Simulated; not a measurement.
# Trilayer H-MoS2: surface electronic structure, part 3 of 3

Aim: the bands that angle-resolved photoemission would see on trilayer H-MoS2, and the vacuum level.

DFT, PBEsol, plane-wave PAW, default files, scalar-relativistic (the session's first sound run).

So far, gap on the k-mesh (eV): step 2 (the crystal that the slab is cut from) 0.841.

## 4. Layer-resolved bands, DOS and potential (continued)

How the area divides among the shells (%):

| shell | 21.2 eV | 60 eV | 150 eV | 1486.7 eV | 5414.7 eV |
| --- | --- | --- | --- | --- | --- |
| S 3s | 0.0 | 25.2 | 27.4 | 41.4 | 71.5 |
| S 3p | 45.2 | 38.2 | 60.7 | 18.3 | 7.2 |
| Mo 5s | 0.0 | 0.4 | 0.5 | 1.4 | 4.4 |
| Mo 4d | 54.7 | 36.2 | 11.4 | 38.7 | 16.5 |

Cross sections used, in Mb an electron:

| shell | 21.2 eV | 60 eV | 150 eV | 1486.7 eV | 5414.7 eV |
| --- | --- | --- | --- | --- | --- |
| S 3s | - | 0.19 | 0.067 | 9.8e-4 | 4.3e-5 |
| S 3p | 1.1 | 0.18 | 0.071 | 2.5e-4 | 3.5e-6 |
| Mo 5s | 0.022 | 0.023 | 0.0084 | 2.2e-4 | 1.8e-5 |
| Mo 4d | 5.0 | 0.24 | 0.047 | 8.4e-4 | 1.1e-5 |

Regions along c: top from 20.3 to 26.6 Å, middle from 12.9 to 17.5 Å.

States with weight above 0.08 nearest the zero at K of the zone, within the window kept, -7.3 to 2.0 eV (levels that the program groups as degenerate share a row):

| E (eV) | weight, total | weight, top | weight, middle |
| --- | --- | --- | --- |
| -3.02 | 1.00 | 0.32 | 0.03 |
| -2.83 | 1.00 | 0.04 | 0.63 |
| -2.80 | 1.00 | 0.24 | 0.22 |
| -1.05 | 1.00 | 0.18 | 0.57 |
| -0.95 | 1.00 | 0.43 | 0.01 |
| -0.86 | 1.00 | 0.26 | 0.40 |
| 0.75 | 1.00 | 0.00 | 1.00 |
| 0.76 | 1.00 | 0.44 | 0.00 |
| 0.76 | 1.00 | 0.44 | 0.00 |
| 1.61 | 1.00 | 0.16 | 0.43 |

States with weight above 0.08 nearest the zero at Γ of the zone, within the window kept, -7.3 to 2.0 eV (levels that the program groups as degenerate share a row):

| E (eV) | weight, total | weight, top | weight, middle |
| --- | --- | --- | --- |
| -2.51 | 2.00 | 0.22 | 1.37 |
| -2.46 | 2.00 | 0.72 | 0.00 |
| -2.44 | 2.00 | 0.50 | 0.60 |
| -1.68 | 1.00 | 0.31 | 0.23 |
| -1.12 | 1.00 | 0.30 | 0.25 |
| -0.30 | 1.00 | 0.21 | 0.20 |
| 0.00 | 1.00 | 0.09 | 0.53 |
| 1.85 | 2.00 | 0.08 | 1.60 |
| 1.88 | 2.00 | 0.55 | 0.13 |
| 1.91 | 2.00 | 0.58 | 0.27 |

States with weight above 0.08 nearest the zero at M of the zone, within the window kept, -7.3 to 2.0 eV (levels that the program groups as degenerate share a row):

| E (eV) | weight, total | weight, top | weight, middle |
| --- | --- | --- | --- |
| -1.90 | 1.00 | 0.29 | 0.00 |
| -1.79 | 1.00 | 0.17 | 0.41 |
| -1.68 | 1.00 | 0.18 | 0.49 |
| -1.55 | 1.00 | 0.38 | 0.02 |
| -1.49 | 1.00 | 0.21 | 0.40 |
| 1.34 | 1.00 | 0.17 | 0.64 |
| 1.38 | 1.00 | 0.47 | 0.00 |
| 1.41 | 1.00 | 0.30 | 0.35 |
| 1.80 | 1.00 | 0.21 | 0.47 |
| 1.93 | 1.00 | 0.43 | 0.01 |

The largest force component on a free atom is 0.101 eV/Å. The relaxation held a dispersion term that this run leaves out, so the two needn't agree; the term doesn't enter the levels.

## 5. With spin–orbit coupling

This step: DFT, PBEsol, plane-wave PAW, default files, with spin-orbit coupling.

Spin–orbit coupling splits and shifts levels of heavy atoms, so the bands are solved again with spinors.

Input file input.yaml:

```yaml
crystal:
  lattice:
    - [3.1690000002, 0.0, 0.0]
    - [-1.5845000001, 2.7444345048, 0.0]
    - [0.0, 0.0, 30.454296]
  atoms:
    - { symbol: S, position: [0.6666666667, 0.3333333333, 0.7418029045] }
    - { symbol: Mo, position: [0.3333333333, 0.6666666667, 0.6910852895] }
    - { symbol: S, position: [0.6666666667, 0.3333333333, 0.6403868063] }
    - { symbol: S, position: [0.3333333333, 0.6666666667, 0.5506379986] }
    - { symbol: Mo, position: [0.6666666667, 0.3333333333, 0.5] }
    - { symbol: S, position: [0.3333333333, 0.6666666667, 0.4493620014] }
    - { symbol: S, position: [0.6666666667, 0.3333333333, 0.3596131937] }
    - { symbol: Mo, position: [0.3333333333, 0.6666666667, 0.3089147105] }
    - { symbol: S, position: [0.6666666667, 0.3333333333, 0.2581970955] }
kpoints:
  mp_grid: { grid: [12, 12, 1] }
  band_path:
    path:
      - [0.3333333333333, 0.3333333333333, 0.0]
      - [0.0, 0.0, 0.0]
      - [0.5, 0.0, 0.0]
      - [0.3333333333333, 0.3333333333333, 0.0]
    npoints: 20
scf:
  occupations: { method: fermi_dirac, width: 0.02 }
  n_extra_bands: 20
hamiltonian:
  xc: pbesol
  pseudopotentials: { kind: paw_fr }
output:
  forces: true
  write_potential: true
  volumetric_format: []
  fatbands: true
magnetization:
  noncollinear: true
  spin_orbit: true
```

On the command line:

```sh
$ dft run input.yaml --threads 4 --pin off --max-ram 10240MiB --backend cpu --events-out ev --progress --plain --runs-dir out
```

Numbers of over 12 decimals in the logs are rounded to 6 here.

The log of the run:

```text
[...]
non-collinear run that drives no moment, with spin-orbit: no starting moment large enough to seed its density (crystal.atoms[].spin), no starting occupations that ask for one, no magnetisation constraint and no magnetic field, so the semilocal B_xc is pinned to zero
Crystal: 9 atoms, lattice volume = 264.864 Å³
Basis set: ecut = 420 eV, 5129 PW (Γ), exchange–correlation on 48×48×432 points (8 copies of the dense FFT grid, shifted against one another)
Bands: 98, of which v1, the nominal top of the filled ones, is band 78 counted from 1 (77 counted from 0)
Symmetry: 12 space group operations + 12 with time reversal
[...]
k-points: 19 of 144 (time reversal used)
Projection manifold: j_resolved (fully-relativistic pseudo-atomic orbitals)
[...]
SCF iter   1: F=—  HF=-20018.149850 eV  |F-HF|=—  |Δ(HF+E_count)|=         —  Δρ=6.78e-2  dr2=1.80e1  dr2_m=0.00e0 (ungated)  ethr=3.10e-3  |M|=0.00e0 ∫|m|=0.00e0 μB  |m|>n=0.0e0 m-floor=0.0e0 τ_xc=0.0e0  β_m=0.30  ⟨swp⟩=8.5  Hψ=10398  notcnv=0
[...]
spin=Noncollinear: Resta preconditioning applied to the charge; magnetization (m_x, m_y, m_z) channels mix plain (no charge-response kernel on spin).
SCF iter   2: F=—  HF=-20014.590187 eV  |F-HF|=—  |Δ(HF+E_count)|=    3.56e0  Δρ=2.89e-2  dr2=2.30e0  dr2_m=0.00e0 (ungated)  ethr=3.10e-3  |M|=0.00e0 ∫|m|=0.00e0 μB  |m|>n=0.0e0 m-floor=0.0e0 τ_xc=0.0e0  β_m=0.36  ⟨swp⟩=3.0  Hψ=3803  notcnv=0  defer=236
[...]
SCF iter  11: F=-20013.855008 eV  HF=-20013.855008 eV  |F-HF|=5.92e-9  |Δ(HF+E_count)|=   8.17e-8  Δρ=2.72e-6  dr2=2.82e-8  dr2_m=0.00e0 (ungated)  ethr=1.28e-10  |M|=0.00e0 ∫|m|=0.00e0 μB  |m|>n=0.0e0 m-floor=0.0e0 τ_xc=0.0e0  ⟨swp⟩=18.1  Hψ=17948  notcnv=0
SCF 1 converged in 11 iterations: F = -20013.855008 eV  dr2 = 2.82e-8
[...]
SCF converged after 11 iterations
Magnetization: |M| = 0.0000 μB,  M = (+0.0000, +0.0000, +0.0000) μB
Absolute magnetization: 0.0000 μB (∫|m|)
  site 0: m = (+0.0000, +0.0000, +0.0000) μB, |m| = 0.0000 μB  (R = 0.99 Å)
  site 1: m = (+0.0000, +0.0000, +0.0000) μB, |m| = 0.0000 μB  (R = 0.99 Å)
  site 2: m = (+0.0000, +0.0000, +0.0000) μB, |m| = 0.0000 μB  (R = 0.99 Å)
  site 3: m = (+0.0000, +0.0000, +0.0000) μB, |m| = 0.0000 μB  (R = 0.99 Å)
  site 4: m = (+0.0000, +0.0000, +0.0000) μB, |m| = 0.0000 μB  (R = 0.99 Å)
  site 5: m = (+0.0000, +0.0000, +0.0000) μB, |m| = 0.0000 μB  (R = 0.99 Å)
  site 6: m = (+0.0000, +0.0000, +0.0000) μB, |m| = 0.0000 μB  (R = 0.99 Å)
  site 7: m = (+0.0000, +0.0000, +0.0000) μB, |m| = 0.0000 μB  (R = 0.99 Å)
  site 8: m = (+0.0000, +0.0000, +0.0000) μB, |m| = 0.0000 μB  (R = 0.99 Å)
Free energy (F): -20013.855008 eV
[...]
Internal energy: -20013.855008 eV  (E = F + TS)
E sigma→0 (E₀):  -20013.855008 eV
Fermi energy:    5.042060 eV
[...]
--- Forces (eV/Å), atoms counted from 1 ---
  atom   1  S     -0.00000000     0.00000000     0.07820519
  atom   2  Mo     0.00000000     0.00000000     0.10088884
  atom   3  S     -0.00000000     0.00000000     0.03783968
  atom   4  S      0.00000000    -0.00000000    -0.00545275
  atom   5  Mo     0.00000000    -0.00000000     0.00000000
  atom   6  S      0.00000000    -0.00000000     0.00545275
  atom   7  S      0.00000000     0.00000000    -0.03783968
  atom   8  Mo     0.00000000     0.00000000    -0.10088884
  atom   9  S     -0.00000000     0.00000000    -0.07820519
  max |Σ_I F_I| component: 6.48e-17 eV/Å
--- Band table (eV; the first three rows and the last of 19) ---
  k-point 0: bands = [... 74 lower, 4.3936, 4.3936, 4.6977, 4.6977, 6.5085, 6.5085, 6.5376, 6.5376, ... 16 higher]
  k-point 1: bands = [... 74 lower, 4.2364, 4.2364, 4.4243, 4.4243, 6.4479, 6.4479, 6.4674, 6.4674, ... 16 higher]
  k-point 2: bands = [... 74 lower, 3.7182, 3.7182, 3.7320, 3.7320, 6.0969, 6.0969, 6.2215, 6.2215, ... 16 higher]
  k-point 18: bands = [... 74 lower, 3.6714, 3.8176, 3.8504, 3.8724, 5.4393, 5.4415, 5.4554, 5.4559, ... 16 higher]
```

The job ended after 3.5 min (4 threads of Arm Neoverse V2, shared host; peak memory 2.6 GiB; 14 min of CPU time).

This step gave:

```
free energy                                                         : -20013.8550 eV
Fermi energy                                                        : 5.042 eV
gap on the k-mesh                                                   : 0.7270 eV
gap on the path                                                     : 0.7163 eV
least direct gap on the path                                        : 1.567 eV
valence top on path                                                 : 0 eV
ionisation potential, upper face                                    : 5.098 eV
upper vacuum level less the lowest empty level (Kohn–Sham affinity) : 4.371 eV
ionisation potential, lower face                                    : 5.098 eV
```

The electronic bands at the labelled points (eV, zero at the valence-band maximum; v1 is the highest filled band, c1 the lowest empty one):

| point | v4 | v3 | v2 | v1 | c1 | c2 | c3 | c4 |
| --- | --- | --- | --- | --- | --- | --- | --- | --- |
| K | -1.03 | -0.88 | -0.85 | -0.82 | 0.74 | 0.74 | 0.76 | 0.76 |
| halfway | -1.73 | -1.66 | -1.66 | -1.66 | 0.73 | 0.73 | 0.99 | 1.07 |
| Γ | -0.30 | -0.30 | 0.00 | 0.00 | 1.81 | 1.81 | 1.84 | 1.84 |
| halfway | -1.58 | -1.58 | -1.56 | -1.56 | 1.13 | 1.13 | 1.35 | 1.35 |
| M | -1.55 | -1.55 | -1.48 | -1.48 | 1.33 | 1.33 | 1.37 | 1.37 |
| halfway | -1.30 | -1.19 | -1.15 | -1.14 | 1.20 | 1.20 | 1.24 | 1.29 |
| K | -1.03 | -0.88 | -0.85 | -0.82 | 0.74 | 0.74 | 0.76 | 0.76 |

Of the projections kept (layer 1, layer 2, layer 3, middle, remaining atoms, not projected), the largest for each band there; the rest of the weight can lie on other orbitals:

| point | v4 | v3 | v2 | v1 | c1 | c2 | c3 | c4 |
| --- | --- | --- | --- | --- | --- | --- | --- | --- |
| K | remaining atoms 0.49 | remaining atoms 0.49 | middle 0.59 | remaining atoms 0.45 | middle 0.85 | middle 0.85 | remaining atoms 0.49 | remaining atoms 0.49 |
| Γ | remaining atoms 0.59 | remaining atoms 0.59 | remaining atoms 0.47 | remaining atoms 0.47 | remaining atoms 0.55 | remaining atoms 0.55 | remaining atoms 0.49 | remaining atoms 0.49 |
| M | remaining atoms 0.47 | remaining atoms 0.47 | remaining atoms 0.43 | remaining atoms 0.43 | middle 0.60 | middle 0.60 | remaining atoms 0.50 | remaining atoms 0.50 |
| K | remaining atoms 0.49 | remaining atoms 0.49 | middle 0.59 | remaining atoms 0.45 | middle 0.85 | middle 0.85 | remaining atoms 0.49 | remaining atoms 0.49 |

The two runs compared:

| quantity | this run | base run | difference |
| --- | --- | --- | --- |
| ionisation potential, upper face (eV) | 5.0984 | 5.1018 | -0.00340 |
| upper vacuum level less the lowest empty level (Kohn–Sham affinity) (eV) | 4.3714 | 4.366 | 0.00540 |
| gap on the k-mesh (eV) | 0.72701 | 0.73582 | -0.00881 |

The path shows an indirect gap of 0.72 eV (valence top at Γ, conduction bottom between K and Γ). The least direct gap is 1.57 eV.

## 6. Other settings

This step: DFT, PBEsol, plane-wave PAW, default files, scalar-relativistic; changed: basis.ecutwfc = "25.7 Ry".

Other settings are tried.

Edit input.yaml of step 5 so:

```diff
@@ -17,15 +17,8 @@
   mp_grid: { grid: [12, 12, 1] }
-  band_path:
-    path:
-      - [0.3333333333333, 0.3333333333333, 0.0]
-      - [0.0, 0.0, 0.0]
-      - [0.5, 0.0, 0.0]
-      - [0.3333333333333, 0.3333333333333, 0.0]
-    npoints: 20
 scf:
   occupations: { method: fermi_dirac, width: 0.02 }
-  n_extra_bands: 20
+  n_extra_bands: 10
 hamiltonian:
   xc: pbesol
-  pseudopotentials: { kind: paw_fr }
+  pseudopotentials: { kind: paw }
 output:
@@ -34,5 +27,8 @@
   volumetric_format: []
-  fatbands: true
-magnetization:
-  noncollinear: true
-  spin_orbit: true
+  dos:
+    projected: true
+    de: 0.05
+    e_range: [-30, 12]
+    method: { smearing: { sigma: 0.12, scheme: gaussian } }
+basis:
+  ecutwfc: "25.7 Ry"
```

The log of the run:

```text
Warning: basis.ecutwfc = 349.666313 eV is below the records' recommended 420 eV, and the density's cutoff is lower with it unless basis.ecutrho_ratio is high enough to keep the records' density cutoff: compare with a run at a higher cutoff
[...]
Crystal: 9 atoms, lattice volume = 264.864 Å³
Basis set: ecut = 349.666313 eV, 3921 PW (Γ), exchange–correlation on 40×40×384 points (8 copies of the dense FFT grid, shifted against one another)
Bands: 49, of which v1, the nominal top of the filled ones, is band 39 counted from 1 (38 counted from 0)
Symmetry: 12 space group operations
[...]
k-points: 19 of 144 (time reversal used)
[...]
SCF iter   1: F=—  HF=-20010.370568 eV  |F-HF|=—  |Δ(HF+E_count)|=         —  Δρ=5.42e-3  dr2=1.49e-1  ethr=1.77e-3  ⟨swp⟩=10.1  Hψ=4793  notcnv=0
[...]
SCF iter   9: F=-20010.368949 eV  HF=-20010.368949 eV  |F-HF|=3.97e-8  |Δ(HF+E_count)|=   1.13e-7  Δρ=3.49e-6  dr2=9.55e-8  ethr=1.28e-10  ⟨swp⟩=15.9  Hψ=8094  notcnv=0
SCF 1 converged in 9 iterations: F = -20010.368949 eV  dr2 = 9.55e-8
[...]
WARN: The output density's exchange-correlation potential varies sharply where the density is thin. Do not read a vacuum level from v_tot or v_xc, or from such a field of the output density. On a cell that repeats whose density bears no net charge and no dipole along the vacuum's axis use v_es (v_loc + v_h of the components); under efield.dipole_correction with no amplitude use v_es + v_field, which holds any externa [...]
SCF converged after 9 iterations
Free energy (F): -20010.368949 eV
[...]
Internal energy: -20010.368949 eV  (E = F + TS)
E sigma→0 (E₀):  -20010.368949 eV
Fermi energy:    5.040640 eV
[...]
--- Forces (eV/Å), atoms counted from 1 ---
  atom   1  S      0.00000000     0.00000000     0.07816873
  atom   2  Mo     0.00000000     0.00000000     0.10089272
  atom   3  S     -0.00000000     0.00000000     0.03857132
  atom   4  S     -0.00000000    -0.00000000    -0.00619740
  atom   5  Mo     0.00000000    -0.00000000     0.00000000
  atom   6  S     -0.00000000    -0.00000000     0.00619740
  atom   7  S     -0.00000000     0.00000000    -0.03857132
  atom   8  Mo    -0.00000000     0.00000000    -0.10089272
  atom   9  S      0.00000000     0.00000000    -0.07816873
  max |Σ_I F_I| component: 9.25e-17 eV/Å
--- Band table (eV; the first three rows and the last of 19) ---
  k-point 0: bands = [... 35 lower, 3.0132, 3.5779, 4.3906, 4.6936, 6.5479, 6.5479, 6.5748, 6.5748, ... 6 higher]
  k-point 1: bands = [... 35 lower, 3.1709, 3.5669, 4.2337, 4.4205, 6.4541, 6.4738, 6.4909, 6.5983, ... 6 higher]
  k-point 2: bands = [... 35 lower, 3.1674, 3.4359, 3.7162, 3.7281, 6.1002, 6.2252, 6.3190, 6.3570, ... 6 higher]
  k-point 18: bands = [... 35 lower, 1.8921, 3.6392, 3.7420, 3.8346, 5.4411, 5.4572, 5.4578, 6.3050, ... 6 higher]
```

Run time: 5.5 s. Hardware: 4 threads; peak memory 0.58 GiB; 21 s of CPU time.

Residual by cycle:

cycle, log10 residual and a bar from the least value:
```
        1       -0.8 ##############################
        2       -1.6 ##########################
        3       -2.3 #######################
        4       -2.9 ####################
        5       -4.2 ##############
        6       -5.3 ########
        7       -5.8 ######
        8       -5.9 #####
        9       -7.0
```

The run finished with changed settings (basis.ecutwfc = "25.7 Ry"); it serves as a test.

Side by side:

| quantity | this run | sound run | difference |
| --- | --- | --- | --- |
| free energy (eV) | -20010.37 | -20010.39 | 0.0206 |
| energy at zero smearing (eV) | -20010.37 | -20010.39 | 0.0206 |
| Fermi energy (eV) | 5.0406 | 5.0409 | -2.2e-4 |
| gap on the k-mesh (eV) | 0.73606 | 0.73582 | 2.4e-4 |
| ionisation potential, upper face (eV) | 5.1027 | 5.1018 | 9.0e-4 |
| upper vacuum level less the lowest empty level (Kohn–Sham affinity) (eV) | 4.3667 | 4.366 | 7.0e-4 |
| ionisation potential, lower face (eV) | 5.1027 | 5.1018 | 9.0e-4 |

## 7. Results

```yaml
ionisation_potential: 5.10 eV
electron_affinity_kohn_sham: 4.37 eV
mo_4d_centre_of_the_filled_part_above_minus_10_ev_from_the_plotted_curve_middle: -3.60 eV
```

**Reading.** The valence top of trilayer H-MoS2 lies 5.10 eV below the vacuum and the lowest empty level 4.37 eV without spin–orbit coupling (5.10 and 4.37 eV with it). The gap on the path is indirect, from Γ to a point between K and Γ; with spin–orbit coupling it is indirect, from Γ to a point between K and Γ, 0.72 eV. At 21.2 eV the valence spectrum has its highest listed peaks within 10.8 eV at 1.7 eV (Mo 4d), 2.8 eV (S 3p), 4.1 eV (Mo 4d), 4.6 eV (mixed, Mo 4d leading) and 6.1 eV (Mo 4d). At 1486.7 eV the valence spectrum has its highest listed peaks within 13 eV at 1.7 eV (Mo 4d), 2.8 eV (Mo 4d), 4.1 eV (Mo 4d), 4.6 eV (Mo 4d) and 6.1 eV (Mo 4d), and the deeper S 3s line at 13.1 eV is higher still. The shell named is the one with most of the intensity, cross sections included, not always the one with most states there. In the main run, from 1486.7 eV towards hard X-rays the S 3s share grows by 30 points, as its cross section falls more slowly with photon energy than those of the shells it gains on. With spin-orbit coupling on, the ionisation potential stays within 0.02 eV. The in-plane lattice is the parent's, not this functional's own, and band edges are sensitive to such strain. The affinity uses the Kohn–Sham gap, which is too small, so the true affinity is lower and the true ionisation potential usually higher.

[Logs are printed without paths, hosts, clocks, repeated set-up lines and the standing remarks that a program may print on its own settings, such as how far it seeks lower states.]

[Hosts, paths, dates, database ids (printed as entryN), source tags and the programs' standing remarks are cut or masked in the printed files.]

[Maps of the electrostatic potential energy from the program leave out the sawtooth potential of an applied field or a dipole correction, so their vacuum need not be flat; work functions include it.]
